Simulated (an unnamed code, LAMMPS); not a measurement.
## Which site? N in place of O in amorphous 14ZrO2-86SiO2 (mol %) (84 atoms)

At which site of amorphous 14ZrO2-86SiO2 (mol %) (84 atoms) does N in place of O cost least, and what about the site decides it?

Main program and level: unnamed code; Kohn-Sham DFT, PBE, PAW (set soft_2), plane waves.

## Step 1: The starting structure

The cell holds 84 atoms: 4 Zr, 24 Si and 56 O. Its edges and angles: a = 10.760 Å, b = 10.760 Å, c = 10.760 Å, α = 90.0°, β = 90.0°, γ = 90.0°. 84 atoms (4 Zr, 24 Si, 56 O) placed at random at 2.58 g/cm³, melted at 5000 K for 10 ps at fixed volume with the Morse and Coulomb pair potential with partial charges (Pedone, Malavasi, Menziani, Cormack and Segre, J. Phys. Chem. B 110, 11780 (2006)). Quenched from 5000 K to 300 K at 50 K/ps and fixed volume, held 5 ps, then minimised at fixed cell.

Limits known from the start: The quench rate of 50 K/ps is orders of magnitude faster than experiment, which tends to freeze in extra defects. The starting topology of bonds comes from the classical model, and needn't be the one that DFT or experiment would give. Only the Γ point is sampled, in a cell whose shortest periodic width is 11 Å.

## Step 2: Single point at the start

The forces at the start show how far the geometry lies from a minimum of this functional.

input.yaml reads:

```yaml
crystal:
  lattice:
    - [10.7601, 0.0, 0.0]
    - [0.0, 10.7601, 0.0]
    - [0.0, 0.0, 10.7601]
  atoms:
    - { symbol: Zr, position: [0.18828, 0.59352, 0.11686] }
    - { symbol: Zr, position: [0.92841, 0.77086, 0.75033] }
    - { symbol: Zr, position: [0.56021, 0.59129, 0.43239] }
    - { symbol: Zr, position: [0.4421, 0.19883, 0.96026] }
    - { symbol: Si, position: [0.1758, 0.55604, 0.78797] }
    - { symbol: Si, position: [0.74128, 0.55149, 0.916] }
    - { symbol: Si, position: [0.76596, 0.16343, 0.08615] }
    - { symbol: Si, position: [0.91415, 0.19925, 0.42327] }
    - { symbol: Si, position: [0.98988, 0.47878, 0.35274] }
    - { symbol: Si, position: [0.28242, 0.28576, 0.21842] }
    - { symbol: Si, position: [0.64571, 0.28491, 0.46953] }
    - { symbol: Si, position: [0.52046, 0.65146, 0.09921] }
    - { symbol: Si, position: [0.23914, 0.8192, 0.32819] }
    - { symbol: Si, position: [0.25276, 0.93062, 0.58198] }
    - { symbol: Si, position: [0.7807, 0.91372, 0.23427] }
    - { symbol: Si, position: [0.65269, 0.30717, 0.75774] }
    - { symbol: Si, position: [0.93898, 0.39674, 0.06906] }
    - { symbol: Si, position: [0.53666, 0.88881, 0.92121] }
    - { symbol: Si, position: [0.12854, 0.28526, 0.85758] }
    - { symbol: Si, position: [0.41059, 0.12486, 0.40637] }
    - { symbol: Si, position: [0.7799, 0.04619, 0.83496] }
    - { symbol: Si, position: [0.8579, 0.73431, 0.43608] }
    - { symbol: Si, position: [0.09085, 0.06426, 0.22262] }
    - { symbol: Si, position: [0.98422, 0.85336, 0.05827] }
    - { symbol: Si, position: [0.49888, 0.90306, 0.23197] }
    - { symbol: Si, position: [0.25308, 0.52697, 0.36962] }
    - { symbol: Si, position: [0.0114, 0.0786, 0.67865] }
    - { symbol: Si, position: [0.41333, 0.72351, 0.71251] }
    - { symbol: O, position: [0.12521, 0.48668, 0.41973] }
    - { symbol: O, position: [0.17022, 0.18828, 0.18741] }
    - { symbol: O, position: [0.94122, 0.3467, 0.39118] }
    - { symbol: O, position: [0.84081, 0.84288, 0.11389] }
    - { symbol: O, position: [0.1545, 0.40612, 0.7668] }
    - { symbol: O, position: [0.82887, 0.09489, 0.96497] }
    - { symbol: O, position: [0.96309, 0.14962, 0.55729] }
    - { symbol: O, position: [0.91241, 0.77657, 0.56388] }
    - { symbol: O, position: [0.48985, 0.77829, 0.83488] }
    - { symbol: O, position: [0.25232, 0.43883, 0.23407] }
    - { symbol: O, position: [0.16544, 0.56048, 0.93627] }
    - { symbol: O, position: [0.92662, 0.60864, 0.37612] }
    - { symbol: O, position: [0.21681, 0.66574, 0.29968] }
    - { symbol: O, position: [0.72706, 0.17176, 0.77381] }
    - { symbol: O, position: [0.32167, 0.23346, 0.35343] }
    - { symbol: O, position: [0.25735, 0.23281, 0.90617] }
    - { symbol: O, position: [0.89094, 0.9919, 0.73998] }
    - { symbol: O, position: [0.70646, 0.42527, 0.83647] }
    - { symbol: O, position: [0.62631, 0.18812, 0.03981] }
    - { symbol: O, position: [0.7204, 0.68834, 0.45172] }
    - { symbol: O, position: [0.99344, 0.11669, 0.32458] }
    - { symbol: O, position: [0.49712, 0.67868, 0.59947] }
    - { symbol: O, position: [0.4537, 0.00873, 0.93815] }
    - { symbol: O, position: [0.5292, 0.19051, 0.46116] }
    - { symbol: O, position: [0.12798, 0.98969, 0.64192] }
    - { symbol: O, position: [0.21959, 0.8309, 0.47283] }
    - { symbol: O, position: [0.38776, 0.27718, 0.12334] }
    - { symbol: O, position: [0.66164, 0.33096, 0.61245] }
    - { symbol: O, position: [0.01372, 0.46978, 0.18906] }
    - { symbol: O, position: [0.67194, 0.94263, 0.86961] }
    - { symbol: O, position: [0.77113, 0.05786, 0.19212] }
    - { symbol: O, position: [0.51798, 0.28015, 0.80788] }
    - { symbol: O, position: [0.06849, 0.64149, 0.73451] }
    - { symbol: O, position: [0.38382, 0.82695, 0.28318] }
    - { symbol: O, position: [0.02847, 0.98941, 0.11198] }
    - { symbol: O, position: [0.98608, 0.84206, 0.91481] }
    - { symbol: O, position: [0.37822, 0.53189, 0.42696] }
    - { symbol: O, position: [0.45463, 0.03981, 0.28138] }
    - { symbol: O, position: [0.03774, 0.33611, 0.97393] }
    - { symbol: O, position: [0.17777, 0.94853, 0.27823] }
    - { symbol: O, position: [0.3098, 0.61846, 0.74727] }
    - { symbol: O, position: [0.37724, 0.62708, 0.08127] }
    - { symbol: O, position: [0.33667, 0.8517, 0.67323] }
    - { symbol: O, position: [0.6224, 0.59903, 0.00399] }
    - { symbol: O, position: [0.85391, 0.50075, 0.00611] }
    - { symbol: O, position: [0.63735, 0.88783, 0.26952] }
    - { symbol: O, position: [0.07561, 0.74951, 0.11522] }
    - { symbol: O, position: [0.05288, 0.17832, 0.78052] }
    - { symbol: O, position: [0.76571, 0.20285, 0.42922] }
    - { symbol: O, position: [0.62533, 0.41207, 0.39888] }
    - { symbol: O, position: [0.55395, 0.63319, 0.2398] }
    - { symbol: O, position: [0.79345, 0.66004, 0.83001] }
    - { symbol: O, position: [0.33572, 0.03541, 0.5031] }
    - { symbol: O, position: [0.52598, 0.83041, 0.07511] }
    - { symbol: O, position: [0.86344, 0.85566, 0.34284] }
    - { symbol: O, position: [0.84812, 0.28601, 0.11593] }
kpoints:
  mp_grid: { grid: [1, 1, 1] }
hamiltonian:
  xc: pbe
scf:
  occupations: { method: fermi_dirac, width: 0.025 }
output:
  forces: true
```

On the command line:

```console
> dft run input.yaml --threads 4 --pin off --max-ram 8192MiB --backend cpu --events-out ev --progress --plain --runs-dir out
```

Numbers of over 12 decimals in the logs are rounded to 6 here.

What it wrote:

```text
[...]
Pseudopotentials: kind: paw
Pseudopotential: Zr, paw, valence charge 12, recommended cutoff 420 eV (normal), Zr.paw
Pseudopotential: Si, paw, valence charge 4, recommended cutoff 420 eV (normal), Si.paw
Pseudopotential: O, paw, valence charge 6, recommended cutoff 420 eV (normal), O.paw
[... 5 lines on functional and potentials left out ...]
Crystal: 84 atoms, lattice volume = 1245.802 Å³
Basis set: ecut = 420 eV, 24303 PW (Γ), exchange–correlation on 144×144×144 points (8 copies of the dense FFT grid, shifted against one another)
Bands: 324, of which v1, the nominal top of the filled ones, is band 240 counted from 1 (239 counted from 0)
Symmetry: 1 space group operations
Space group: P1 (ITA 1), of the structure as read, at distance tolerance 1.1e-4 Å
k-points: 1
[... 7 lines on functional and potentials left out ...]
Initial density: superposition of atomic densities (neutral atoms: chi_scale 0, normalization atom), corrected by the library's trained network
Initial wavefunctions: pseudopotential atomic-orbital guess
[...]
SCF iter   1: F=—  HF=-63859.074731 eV  |F-HF|=—  |Δ(HF+E_count)|=         —  Δρ=2.53e-3  dr2=1.07e-1  ethr=1.77e-3  ⟨swp⟩=7.0  Hψ=1590  notcnv=0  defer=38
preconditioner: auto → Resta (q_TF=auto, 2.327 Å⁻¹)  ε∞=3.2  [insulator: Δε(μ)=3.759 eV  Ē_g=14.965 eV  σ=0.025 eV  W_gap=1.00  n_scr=250 (ndim 8)  ℏωp=22.3 eV  f_vac=0.214  D(μ)=0.00/eV (n_scr^D=0)  ε∞_Penn≈3.2]
SCF iter   2: F=—  HF=-63859.056304 eV  |F-HF|=—  |Δ(HF+E_count)|=   1.84e-2  Δρ=1.27e-3  dr2=2.53e-2  ethr=2.23e-5  ⟨swp⟩=2.0  Hψ=622  notcnv=0  defer=75
SCF iter   3: F=—  HF=-63859.055963 eV  |F-HF|=—  |Δ(HF+E_count)|=   3.42e-4  Δρ=6.33e-4  dr2=7.13e-3  ethr=5.27e-6  ⟨swp⟩=2.0  Hψ=436  notcnv=0  defer=29
automatic band count: iteration 3 solves 278 bands in place of 324: the levels show a gap, and the empty bands left out lie too high to hold charge; the band table lists the bands solved (type scf.n_extra_bands for more)
SCF iter   4: F=—  HF=-63859.054881 eV  |F-HF|=—  |Δ(HF+E_count)|=   1.08e-3  Δρ=2.13e-4  dr2=7.19e-4  ethr=1.49e-6  ⟨swp⟩=2.0  Hψ=428  notcnv=0  defer=29
SCF iter   5: F=—  HF=-63859.054793 eV  |F-HF|=—  |Δ(HF+E_count)|=   8.81e-5  Δρ=1.32e-4  dr2=2.19e-4  ethr=1.50e-7  ⟨swp⟩=2.0  Hψ=428  notcnv=0  defer=29
[...]
SCF iter   9: F=—  HF=-63859.055999 eV  |F-HF|=—  |Δ(HF+E_count)|=   5.98e-8  Δρ=3.34e-6  dr2=1.28e-7  ethr=1.30e-10  ⟨swp⟩=2.0  Hψ=428  notcnv=0  defer=29
SCF iter  10: F=-63859.055999 eV  HF=-63859.055999 eV  |F-HF|=9.89e-9  |Δ(HF+E_count)|=   2.07e-8  Δρ=1.43e-6  dr2=2.23e-8  ethr=2.08e-11  ⟨swp⟩=4.0  Hψ=915  notcnv=0
SCF 1 converged in 10 iterations: F = -63859.055999 eV  dr2 = 2.23e-8
[...]
SCF converged after 10 iterations
Free energy (F): -63859.055999 eV
Harris-Foulkes:  -63859.055999 eV  (|F-HF|=9.89e-9)
Internal energy: -63859.055999 eV  (E = F + TS)
E sigma→0 (E₀):  -63859.055999 eV
Fermi energy:    4.559908 eV
--- Per-component energies (eV) ---
[...]
Σ components = -63859.055999   (vs F -63859.055999, Δ=0.00e0)
--- Forces (eV/Å), atoms counted from 1 ---
  atom   1  Zr    -0.22281388     1.11059105    -4.22203441
  atom   2  Zr     0.41243346    -2.65288690     1.08571996
  atom   3  Zr     1.34019765    -0.17584277    -0.64120688
  atom   4  Zr     0.86976535    -0.38421781    -0.45782529
[...]
atom  84  O      0.22154255     0.13660167     1.08486375
  max |Σ_I F_I| component: 7.35e-5 eV/Å
```

Elapsed: 41 s, on 4 threads of Intel Xeon at 2.50GHz (Skylake/Cascade Lake), shared host; peak memory 1.4 GiB.

In the SCF lines HF is the Harris–Foulkes energy and dr2 the Hartree energy of the density residual, in eV; the loop may stop once dr2 is under the threshold and the program's other checks hold. Hψ counts applications of the Hamiltonian.

The r.m.s. force at the start is 1.0 eV/Å.

## Step 3: Relaxation

With the cell held, the atoms are moved downhill towards a nearby minimum.

input.yaml reads:

```yaml
crystal:
  lattice:
    - [10.7601, 0.0, 0.0]
    - [0.0, 10.7601, 0.0]
    - [0.0, 0.0, 10.7601]
  atoms:
    [... the 84 atom lines of step 2 ...]
kpoints:
  mp_grid: { grid: [1, 1, 1] }
hamiltonian:
  xc: pbe
scf:
  occupations: { method: fermi_dirac, width: 0.025 }
output:
  forces: true
relax:
  f_tol: 0.05
  max_steps: 150
```

What it wrote:

```text
[...]
Crystal: 84 atoms, lattice volume = 1245.802 Å³
Basis set: ecut = 420 eV, 24303 PW (Γ), exchange–correlation on 144×144×144 points (8 copies of the dense FFT grid, shifted against one another)
Bands: 324, of which v1, the nominal top of the filled ones, is band 240 counted from 1 (239 counted from 0)
Symmetry: 1 space group operations
[...]
k-points: 1
[...]
SCF iter   1: F=—  HF=-63859.074731 eV  |F-HF|=—  |Δ(HF+E_count)|=         —  Δρ=2.53e-3  dr2=1.07e-1  ethr=1.77e-3  ⟨swp⟩=7.0  Hψ=1590  notcnv=0  defer=38
[...]
SCF iter   6: F=-63859.055992 eV  HF=-63859.055998 eV  |F-HF|=5.82e-6  |Δ(HF+E_count)|=   3.59e-5  Δρ=3.83e-5  dr2=2.02e-5  ethr=1.30e-8  ⟨swp⟩=2.0  Hψ=995  notcnv=0
SCF 1 converged in 6 iterations: F = -63859.055992 eV  dr2 = 2.02e-5
[...]
relax step   1: F+E_penalty+E_count = -63859.05599214 eV  Δ(F+E_penalty+E_count) = +0.000e0 eV  max|allowed force component| = 4.222e0 eV/Å  Δτ_max = 0.0000 Å  (6 SCF iters, dr2 threshold 6.25e-5 eV, accepted)
[...]
relax step   2: F+E_penalty+E_count = -63861.18424905 eV  Δ(F+E_penalty+E_count) = -2.128e0 eV  max|allowed force component| = 2.545e0 eV/Å  Δτ_max = 0.1495 Å  (6 SCF iters, dr2 threshold 1.00e-4 eV, accepted)
[...]
relax step   3: F+E_penalty+E_count = -63862.10793959 eV  Δ(F+E_penalty+E_count) = -9.237e-1 eV  max|allowed force component| = 1.106e0 eV/Å  Δτ_max = 0.0764 Å  (6 SCF iters, dr2 threshold 1.00e-4 eV, accepted)
relax step   4: F+E_penalty+E_count = -63862.43150938 eV  Δ(F+E_penalty+E_count) = -3.236e-1 eV  max|allowed force component| = 5.823e-1 eV/Å  Δτ_max = 0.0605 Å  (6 SCF iters, dr2 threshold 1.00e-4 eV, accepted)
relax step   5: F+E_penalty+E_count = -63862.53748359 eV  Δ(F+E_penalty+E_count) = -1.060e-1 eV  max|allowed force component| = 2.400e-1 eV/Å  Δτ_max = 0.0485 Å  (6 SCF iters, dr2 threshold 6.40e-5 eV, accepted)
relax step   6: F+E_penalty+E_count = -63862.44619327 eV  Δ(F+E_penalty+E_count) = +9.129e-2 eV  max|allowed force component| = 5.245e-1 eV/Å  Δτ_max = 0.2000 Å  (7 SCF iters, dr2 threshold 9.79e-6 eV, rejected (line search))
relax step   7: F+E_penalty+E_count = -63862.60477737 eV  Δ(F+E_penalty+E_count) = -6.729e-2 eV  max|allowed force component| = 2.486e-1 eV/Å  Δτ_max = 0.0950 Å  (10 SCF iters, accepted)
relax step   8: F+E_penalty+E_count = -63862.61039762 eV  Δ(F+E_penalty+E_count) = -5.620e-3 eV  max|allowed force component| = 1.604e-1 eV/Å  Δτ_max = 0.0421 Å  (6 SCF iters, dr2 threshold 1.05e-5 eV, accepted)
relax step   9: F+E_penalty+E_count = -63862.61630376 eV  Δ(F+E_penalty+E_count) = -5.906e-3 eV  max|allowed force component| = 2.158e-2 eV/Å  Δτ_max = 0.0335 Å  (6 SCF iters, dr2 threshold 1.07e-5 eV, accepted)
[...]
relax step  10: F+E_penalty+E_count = -63862.61630404 eV  Δ(F+E_penalty+E_count) = -2.893e-7 eV  max|allowed force component| = 2.156e-2 eV/Å  Δτ_max = 0.0000 Å  (4 SCF iters, accepted)
SCF converged after 4 iterations
Free energy (F): -63862.616304 eV
[...]
Internal energy: -63862.616304 eV  (E = F + TS)
E sigma→0 (E₀):  -63862.616304 eV
Fermi energy:    4.613760 eV
[...]
--- Forces (eV/Å), atoms counted from 1 ---
  atom   1  Zr     0.00289733    -0.00158475    -0.00759179
  atom   2  Zr     0.00569914    -0.00876745     0.00532891
  atom   3  Zr    -0.00674570    -0.00277830    -0.00054726
  atom   4  Zr     0.00826114    -0.01910102    -0.00358246
  atom   5  Si    -0.00042346     0.00954678     0.00576489
  atom   6  Si     0.00511831     0.00346634    -0.00162067
  atom   7  Si    -0.01106130     0.00549528    -0.00271604
  atom   8  Si     0.00064443    -0.00670469     0.00602432
  atom   9  Si    -0.00113105     0.00084121     0.01350498
  atom  10  Si    -0.00212695    -0.00071418     0.00528005
  atom  11  Si     0.00602902    -0.00859758     0.00850214
  atom  12  Si     0.00304798     0.00708101     0.02155763
  atom  13  Si    -0.01011925    -0.00221703     0.00451279
  atom  14  Si     0.00298772    -0.00157594     0.00469792
[...]
atom  83  O     -0.00228172    -0.00399087     0.00806038
  atom  84  O      0.00317171    -0.00177568    -0.00048819
  max |Σ_I F_I| component: 1.17e-4 eV/Å
--- Relaxed structure (10 steps of the walk, 9 accepted, 0 SCFs on fresh bases) ---
  F+E_penalty+E_count = -63862.61630404 eV   max|allowed force component| = 2.156e-2 eV/Å
  atoms:
    - { symbol: Zr, position: [0.193419, 0.606116, 0.098891] }
    - { symbol: Zr, position: [0.927604, 0.744607, 0.755629] }
    - { symbol: Zr, position: [0.556665, 0.584858, 0.427513] }
    - { symbol: Zr, position: [0.441648, 0.196428, 0.960924] }
[...]
- { symbol: O, position: [0.848545, 0.278861, 0.123012] }
```

The job ended after 4.8 min (4 threads; peak memory 1.4 GiB; 7.9 min of CPU time).

The relaxation converged after 10 steps, 3.56 eV below its start, with a largest force component of 0.022 eV/Å.

[end of part 1 of 3]

[Logs are printed without paths, hosts, clocks, repeated set-up lines and the standing remarks that a program may print on its own settings, such as how far it seeks lower states.]

[Hosts, paths, dates, database ids (printed as entryN), source tags and the programs' standing remarks are cut or masked in the printed files.]
